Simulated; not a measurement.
# Cost against accuracy in the optics of Ba2EuN2 (model structure)

Settings are changed, step by step, from a base run on Ba2EuN2 (model structure). The cell was made here by substitution or stacking, whether or not such a phase is known.

Main program and level: unnamed code; DFT, PBE+U, plane-wave PAW, default files, scalar-relativistic, independent-particle optical response without local fields.

### Step 1. The starting structure

The cell holds 5 atoms: 1 Eu, 2 Ba and 2 N. Cell: a = 3.938 Å, b = 3.938 Å, c = 35.622 Å, α = 90.0°, β = 90.0°, γ = 120.0°. All Ca replaced by Eu in a single layer of Ba2CaN2. Vacuum lies along c. The height across the vacuum is the one that the program set for its solve, not the one typed.

### Step 2. Relaxation

Spectra hang on bond lengths, so the cell is first brought to its minimum.

This step: DFT, PBE+U, plane-wave PAW, default files, scalar-relativistic, relaxation.

The input, input.yaml:

```yaml
crystal:
  lattice:
    - [3.9376759, 0.0, 0.0]
    - [-1.96883796, 3.41012737, 0.0]
    - [0.0, 0.0, 21.75876208]
  atoms:
    - { symbol: Eu, position: [0.66666667, 0.33333333, 0.5], spin: 7.0 }
    - { symbol: Ba, position: [0.0, 0.0, 0.36416507] }
    - { symbol: Ba, position: [0.33333333, 0.66666667, 0.63583493] }
    - { symbol: "N", position: [0.0, 0.0, 0.5725753] }
    - { symbol: "N", position: [0.33333333, 0.66666667, 0.4274247] }
  periodic: [true, true, false]
magnetization:
  spin_polarized: true
kpoints:
  mp_grid: { grid: [8, 8, 1] }
scf:
  occupations: { method: fermi_dirac, width: 0.05 }
hamiltonian:
  xc: pbe
  pseudopotentials: { kind: paw }
  hubbard: [{ species: Eu, l: f, u_eff: 6 }]
output:
  forces: true
  stress: true
relax:
  f_tol: 0.02
  max_steps: 50
  cell: {}
```

The run is started by

```
$ dft run input.yaml --threads 4 --pin off --max-ram 8192MiB --backend cpu --events-out ev --progress --plain --runs-dir out
```

Numbers of over 12 decimals in the logs are rounded to 6 here.

Output:

```text
[...]
- [-1.934903, 3.351350, 0]
    - [0, 0, 35.622400]
  atoms:
    - { symbol: Eu, position: [0.666667, 0.333333, 0.305408] }
    - { symbol: Ba, position: [-4.6220010740397187e-17, -3.852701330170575e-17, 0.222555] }
    - { symbol: Ba, position: [0.333333, 0.666667, 0.388261] }
    - { symbol: N, position: [-4.562670108559717e-17, -3.9120322956505774e-17, 0.351628] }
    - { symbol: N, position: [0.333333, 0.666667, 0.259189] }
[key lines of the parts left out:]
SCF converged after 10 iterations
Magnetization: 6.9162 μB (26.9581 up, 20.0419 down)
Free energy (F): -21435.559545 eV
Fermi energy:    -2.152409 eV
P = ½ c Tr σ = 0.0008 N/m
```

It took 83 s on 4 threads of Arm Neoverse V2, shared host; peak memory 1.2 GiB; 5.1 min of CPU time.

With the open boundary the program solves in a cell lengthened to 35.6 Å along the normal; volumes below are of that cell.

Step by step:

| step | energy less that of the first step (eV) | largest force component (eV/Å) | volume (Å³) |
| --- | --- | --- | --- |
| 1 | 0.0000 | 0.5575 | 478.34 |
| 2 | 0.3976 | 1.8317 | 466.07 |
| 3 | -0.0662 | 0.1801 | 470.82 |
| 4 | -0.0700 | 0.2267 | 467.03 |
| 5 | -0.0810 | 0.0282 | 464.08 |
| 6 | -0.0816 | 0.0042 | 462.97 |
| 7 | -0.0818 | 0.0002 | 462.51 |
| 8* | -0.0780 | 0.0002 | 462.51 |
| 9 | -0.0782 | 0.0006 | 461.99 |
| 10* | -0.0780 | 0.0006 | 461.99 |
| 10* | -0.0780 | 0.0006 | 461.99 |

Relaxation steps marked * repeat the geometry before them on a plane-wave basis chosen anew for their cell, so energy and pressure can jump there. Relaxation step 2 was tried and not accepted.

The run keeps the 12 symmetry operations that it works with, so distortions that break them were not tested.

| cell as run | before | after | change |
| --- | --- | --- | --- |
| a (Å) | 3.938 | 3.870 | -1.7 % |
| b (Å) | 3.938 | 3.870 | -1.7 % |

The atoms that moved most (Å, along periodic axes as changes of fractional coordinates times the final cell, across vacuum about the mean position):

| atom | dx | dy | dz | length |
| --- | --- | --- | --- | --- |
| N4 | 0.000 | 0.000 | 0.067 | 0.067 |
| N5 | 0.000 | 0.000 | -0.067 | 0.067 |

Final coordinates:

```
Eu Ba N
1.0
     3.86981    0.00000    0.00000
    -1.93490    3.35135    0.00000
     0.00000    0.00000   35.62240
Eu Ba N
1 2 2
Direct
  0.66667 0.33333 0.30541
  0.00000 0.00000 0.22256
  0.33333 0.66667 0.38826
  0.00000 0.00000 0.35163
  0.33333 0.66667 0.25919
```

The relaxation ends with a largest force component of 5.9e-4 eV/Å.

### Step 3. Spectrum

With the density converged, the vertical transitions are summed over the zone.

This step: DFT, PBE+U, plane-wave PAW, default files, scalar-relativistic, independent-particle optical response without local fields.

The input, input.yaml:

```yaml
crystal:
  lattice:
    - [3.8698056301, 5.7e-09, 0.0]
    - [-1.93490282, 3.3513499805, 0.0]
    - [0.0, 0.0, 20.9]
  atoms:
    - { symbol: Eu, position: [0.6666666667, 0.3333333333, 0.5], spin: 7.0 }
    - { symbol: Ba, position: [0.0, 0.0, 0.3587837205] }
    - { symbol: Ba, position: [0.3333333333, 0.6666666667, 0.6412162795] }
    - { symbol: "N", position: [0.0, 0.0, 0.5787778888] }
    - { symbol: "N", position: [0.3333333333, 0.6666666667, 0.4212221112] }
magnetization:
  spin_polarized: true
kpoints:
  mp_grid: { grid: [10, 10, 1] }
scf:
  occupations: { method: fermi_dirac, width: 0.1 }
hamiltonian:
  xc: pbe
  pseudopotentials: { kind: paw }
  hubbard: [{ species: Eu, l: f, u_eff: 6 }]
output:
  optics:
    e_range: [0, 15]
    de: 0.05
    sigma: 0.15
    drude_damping: 0.03
    nscf_kmesh: { grid: [15, 15, 1] }
    bands: { spectra_wanted_up_to: 15 }
```

Output:

```text
[...]
Crystal: 5 atoms, lattice volume = 271.054 Å³
Basis set: ecut = 420 eV, 5337 PW (Γ)
Bands: 37, of which v1, the nominal top of the filled ones, is band 24 counted from 1 (23 counted from 0)
[...]
k-points: 14 of 100
[...]
SCF 1 converged in 18 iterations: F = -21435.586230 eV  dr2 = 1.57e-12
[...]
SCF converged after 46 iterations (28 of them in the search for the orbital order of the open f shells)
Magnetization: 6.8564 μB (26.9282 up, 20.0718 down)
[...]
Free energy (F): -21435.586230 eV
[...]
Fermi energy:    3.336556 eV
[...]
(head of the table of spectra)
# intraband_term = drude
# n_periodic_directions = 3
# eps1_interband_at_0(xx yy zz xy xz yz) = 16.068627 16.068627 10.515448 0.000000 0.000000 0.000000
# eps1_interband_at_0_completed(xx yy zz) = 16.095439 16.095439 10.542150
# k_sum = mesh_cells
# eps2_relative_error = 0.0003
# drude_weight_relative_error = 0.0050
# eps1_interband_at_0_relative_error = 0.0082
# f_sum_interband_n_eff(xx yy zz) = 35.143260 35.143260 35.413135
# f_sum_interband_n_eff_momentum_only(xx yy zz) = 36.444428 36.444428 36.496414
# fermi_ev = 3.336621
# fermi_mp_grid = 15 15 1
# fermi_mp_shift = 0 0 0
# occupation_method = fermi_dirac
# smearing_width_ev = 1e-1
# drude_damping_ev = 3e-2
# drude_plasma_energy_squared_ev2(xx yy zz xy xz yz) = 1.052594 1.052594 0.002800 -0.000000 0.000000 -0.000000
# drude_plasma_energy_ev(xx yy zz) = 1.025960 1.025960 0.052914
# f_sum_intraband_n_eff(xx yy zz) = 0.206920 0.206920 0.000550
# f_sum_n_eff(xx yy zz) = 35.350180 35.350180 35.413686 of n_electrons = 47.000000
```

Elapsed: 9.5 min, on 4 threads; peak memory 3.7 GiB; 34 min of CPU time.

This step gave:

```
magnetization                                       : 6.856 μB
absolute magnetization                              : 7.325 μB
site moments                                        : 6.749, 0.001998, 0.001998, -0.1078, -0.1078 μB
strongest absorbance peak                           : 3.243 eV
peak absorbance                                     : 17.61 %
bands summed                                        : 113
spectra valid up to                                 : 19.58 eV
program's estimate of the k-sum error in Im epsilon : 0.03 %
electrons in the f-sum                              : 35.35
```

The absorbance of the free sheet, E ∥ x or y has structure finer than the step of the table below, so its rows give means over 0.5 eV, whole bins alone (the curve runs from 0.3 to 15 eV). Peaks (eV: height): 3.25: 17.6, 7.25: 11.8, 9.05: 11.0, 12.55: 8.73, 14.70: 15.0.

Absorbance of the free sheet, E ∥ x or y against photon energy; means over each step:

| photon energy (eV) | absorbance of the free sheet, E ∥ x or y (%) |
| --- | --- |
| 1.0 | 3.01 |
| 1.5 | 4.41 |
| 2.0 | 6.66 |
| 2.5 | 9.52 |
| 3.0 | 15.9 |
| 3.5 | 15.6 |
| 4.0 | 10.5 |
| 4.5 | 7.16 |
| 5.0 | 7.96 |
| 5.5 | 9.54 |
| 6.0 | 10.0 |
| 6.5 | 9.02 |
| 7.0 | 10.4 |
| 7.5 | 10.9 |
| 8.0 | 9.82 |
| 8.5 | 9.20 |
| 9.0 | 10.6 |
| 9.5 | 7.58 |
| 10.0 | 5.09 |
| 10.5 | 5.78 |
| 11.0 | 4.21 |
| 11.5 | 3.91 |
| 12.0 | 5.08 |
| 12.5 | 7.92 |
| 13.0 | 6.32 |
| 13.5 | 6.27 |
| 14.0 | 10.5 |
| 14.5 | 14.6 |

### Step 4. Open boundary along the normal

Images of the sheet along the normal can still act on each other, so their distance or their coupling is changed.

input.yaml, as its differences from that of step 3:

```diff
@@ -11,2 +11,3 @@
     - { symbol: "N", position: [0.3333333333, 0.6666666667, 0.4212221112] }
+  periodic: [true, true, false]
 magnetization:
```

Output:

```text
[...]
Crystal: 5 atoms, lattice volume = 461.773 Å³
Basis set: ecut = 420 eV, 9119 PW (Γ)
Bands: 37, of which v1, the nominal top of the filled ones, is band 24 counted from 1 (23 counted from 0)
[...]
k-points: 14 of 100
[...]
SCF 1 converged in 16 iterations: F = -21435.586166 eV  dr2 = 3.79e-12
[...]
SCF converged after 42 iterations (26 of them in the search for the orbital order of the open f shells)
Magnetization: 6.8567 μB (26.9284 up, 20.0716 down)
[...]
Free energy (F): -21435.586166 eV
[...]
Fermi energy:    -2.250607 eV
[...]
(head of the table of spectra)
# intraband_term = drude
# n_periodic_directions = 2
[...]
# eps1_interband_at_0_completed(xx yy zz) = 9.844866 9.844866 6.617291
# k_sum = mesh_cells
# eps2_relative_error = 0.0003
# drude_weight_relative_error = 0.0042
# eps1_interband_at_0_relative_error = 0.0037
# f_sum_interband_n_eff(xx yy zz) = 36.165998 36.165998 36.389630
# f_sum_interband_n_eff_momentum_only(xx yy zz) = 37.311097 37.311097 37.355932
# fermi_ev = -2.250293
# fermi_mp_grid = 15 15 1
# fermi_mp_shift = 0 0 0
# occupation_method = fermi_dirac
# smearing_width_ev = 1e-1
# drude_damping_ev = 3e-2
[...]
# drude_plasma_energy_ev(xx yy zz) = 0.785507 0.785507 0.000000
# f_sum_intraband_n_eff(xx yy zz) = 0.206640 0.206640 0.000000
# f_sum_n_eff(xx yy zz) = 36.372638 36.372638 36.389630 of n_electrons = 47.000000
```

Elapsed: 9.1 min, on 4 threads; peak memory 4 GiB; 29 min of CPU time.

Numbers from this step:

* magnetization: 6.857 μB
* site moments: 6.749, 0.002003, 0.002003, -0.1078, -0.1078 μB
* strongest absorbance peak: 3.237 eV
* peak absorbance: 17.75 %
* bands summed: 162
* spectra valid up to: 23.19 eV
* electrons in the f-sum: 36.37

The absorbance of the free sheet has structure finer than the step of the table below, so its rows give means over 0.5 eV, whole bins alone (the curve runs from 0.3 to 15 eV). Peaks (eV: height): base run 3.25: 17.6, 7.25: 11.8, 9.05: 11.0, 12.55: 8.73, 14.70: 15.0; open boundary along the normal 3.25: 17.7, 7.25: 11.8, 9.05: 11.0, 12.55: 8.98, 14.70: 15.6.

The runs together. Table of absorbance of the free sheet by photon energy; means over each step:

| photon energy (eV) | base run (%) | open boundary along the normal (%) |
| --- | --- | --- |
| 1.0 | 3.01 | 3.01 |
| 1.5 | 4.41 | 4.40 |
| 2.0 | 6.66 | 6.68 |
| 2.5 | 9.52 | 9.50 |
| 3.0 | 15.9 | 15.9 |
| 3.5 | 15.6 | 15.6 |
| 4.0 | 10.5 | 10.4 |
| 4.5 | 7.16 | 7.11 |
| 5.0 | 7.96 | 8.09 |
| 5.5 | 9.54 | 9.42 |
| 6.0 | 10.0 | 10.1 |
| 6.5 | 9.02 | 9.00 |
| 7.0 | 10.4 | 10.4 |
| 7.5 | 10.9 | 10.9 |
| 8.0 | 9.82 | 9.78 |
| 8.5 | 9.20 | 9.24 |
| 9.0 | 10.6 | 10.5 |
| 9.5 | 7.58 | 7.62 |
| 10.0 | 5.09 | 5.06 |
| 10.5 | 5.78 | 5.82 |
| 11.0 | 4.21 | 4.08 |
| 11.5 | 3.91 | 4.11 |
| 12.0 | 5.08 | 4.88 |
| 12.5 | 7.92 | 8.01 |
| 13.0 | 6.32 | 6.36 |
| 13.5 | 6.27 | 6.26 |
| 14.0 | 10.5 | 10.4 |
| 14.5 | 14.6 | 14.7 |

The strongest peak stays at 3.24 eV, at about the same cost.

### Step 5. Functional LDA

Another local or semilocal functional on the same cell shows how much of the result is the choice of functional.

This step: DFT, LDA+U, plane-wave PAW, default files, scalar-relativistic, independent-particle optical response without local fields.

input.yaml, as its differences from that of step 4:

```diff
@@ -11,3 +11,2 @@
     - { symbol: "N", position: [0.3333333333, 0.6666666667, 0.4212221112] }
-  periodic: [true, true, false]
 magnetization:
@@ -19,3 +18,3 @@
 hamiltonian:
-  xc: pbe
+  xc: lda
   pseudopotentials: { kind: paw }
```

Output:

```text
[...]
Crystal: 5 atoms, lattice volume = 271.054 Å³
Basis set: ecut = 420 eV, 5337 PW (Γ)
Bands: 37, of which v1, the nominal top of the filled ones, is band 24 counted from 1 (23 counted from 0)
[...]
k-points: 14 of 100
[...]
SCF 1 converged in 20 iterations: F = -20875.117674 eV  dr2 = 1.66e-13
[...]
SCF converged after 35 iterations (15 of them in the search for the orbital order of the open f shells)
Magnetization: 6.8566 μB (26.9283 up, 20.0717 down)
[...]
Free energy (F): -20875.117674 eV
[...]
Fermi energy:    3.086557 eV
[...]
(head of the table of spectra)
# intraband_term = drude
# n_periodic_directions = 3
[...]
# eps1_interband_at_0_completed(xx yy zz) = 16.370502 16.370502 10.480411
# k_sum = mesh_cells
# eps2_relative_error = 0.0002
# drude_weight_relative_error = 0.0038
# eps1_interband_at_0_relative_error = 0.0081
# f_sum_interband_n_eff(xx yy zz) = 35.184173 35.184173 35.446246
# f_sum_interband_n_eff_momentum_only(xx yy zz) = 36.511953 36.511953 36.564119
# fermi_ev = 3.086614
# fermi_mp_grid = 15 15 1
# fermi_mp_shift = 0 0 0
# occupation_method = fermi_dirac
# smearing_width_ev = 1e-1
# drude_damping_ev = 3e-2
[...]
# drude_plasma_energy_ev(xx yy zz) = 1.007240 1.007240 0.037490
# f_sum_intraband_n_eff(xx yy zz) = 0.199437 0.199437 0.000276
# f_sum_n_eff(xx yy zz) = 35.383610 35.383610 35.446522 of n_electrons = 47.000000
```

Run time: 9.1 min. Hardware: 4 threads; peak memory 3.6 GiB.

Read-outs, printed or worked out from the files:

```
absolute magnetization                              : 7.267 μB
site moments                                        : 6.739, 0.002090, 0.002090, -0.09471, -0.09471 μB
strongest absorbance peak                           : 3.197 eV
peak absorbance                                     : 17.96 %
bands summed                                        : 113
spectra valid up to                                 : 19.59 eV
program's estimate of the k-sum error in Im epsilon : 0.02 %
electrons in the f-sum                              : 35.38
```

The absorbance of the free sheet has structure finer than the step of the table below, so its rows give means over 0.5 eV, whole bins alone (the curve runs from 0.3 to 15 eV). Peaks (eV: height): base run 3.25: 17.6, 7.25: 11.8, 9.05: 11.0, 12.55: 8.73, 14.70: 15.0; functional LDA 3.20: 18.0, 7.25: 11.7, 8.95: 11.1, 12.30: 8.91, 14.40: 14.9.

The runs together. Absorbance of the free sheet against photon energy; means over each step:

| photon energy (eV) | base run (%) | functional LDA (%) |
| --- | --- | --- |
| 1.0 | 3.01 | 3.19 |
| 1.5 | 4.41 | 4.74 |
| 2.0 | 6.66 | 7.05 |
| 2.5 | 9.52 | 10.5 |
| 3.0 | 15.9 | 16.6 |
| 3.5 | 15.6 | 15.3 |
| 4.0 | 10.5 | 9.96 |
| 4.5 | 7.16 | 7.22 |
| 5.0 | 7.96 | 8.10 |
| 5.5 | 9.54 | 9.59 |
| 6.0 | 10.0 | 9.90 |
| 6.5 | 9.02 | 8.91 |
| 7.0 | 10.4 | 10.5 |
| 7.5 | 10.9 | 10.9 |
| 8.0 | 9.82 | 9.91 |
| 8.5 | 9.20 | 9.41 |
| 9.0 | 10.6 | 10.7 |
| 9.5 | 7.58 | 7.23 |
| 10.0 | 5.09 | 5.32 |
| 10.5 | 5.78 | 5.74 |
| 11.0 | 4.21 | 4.43 |
| 11.5 | 3.91 | 4.36 |
| 12.0 | 5.08 | 6.75 |
| 12.5 | 7.92 | 7.09 |
| 13.0 | 6.32 | 5.73 |
| 13.5 | 6.27 | 6.65 |
| 14.0 | 10.5 | 12.1 |
| 14.5 | 14.6 | 14.6 |

The strongest peak goes from 3.24 to 3.20 eV, at about the same cost.

[end of part 1 of 2]

[Logs are printed without paths, hosts, clocks, repeated set-up lines and the standing remarks that a program may print on its own settings, such as how far it seeks lower states.]

[Hosts, paths, dates, database ids (printed as entryN), source tags and the programs' standing remarks are cut or masked in the printed files.]
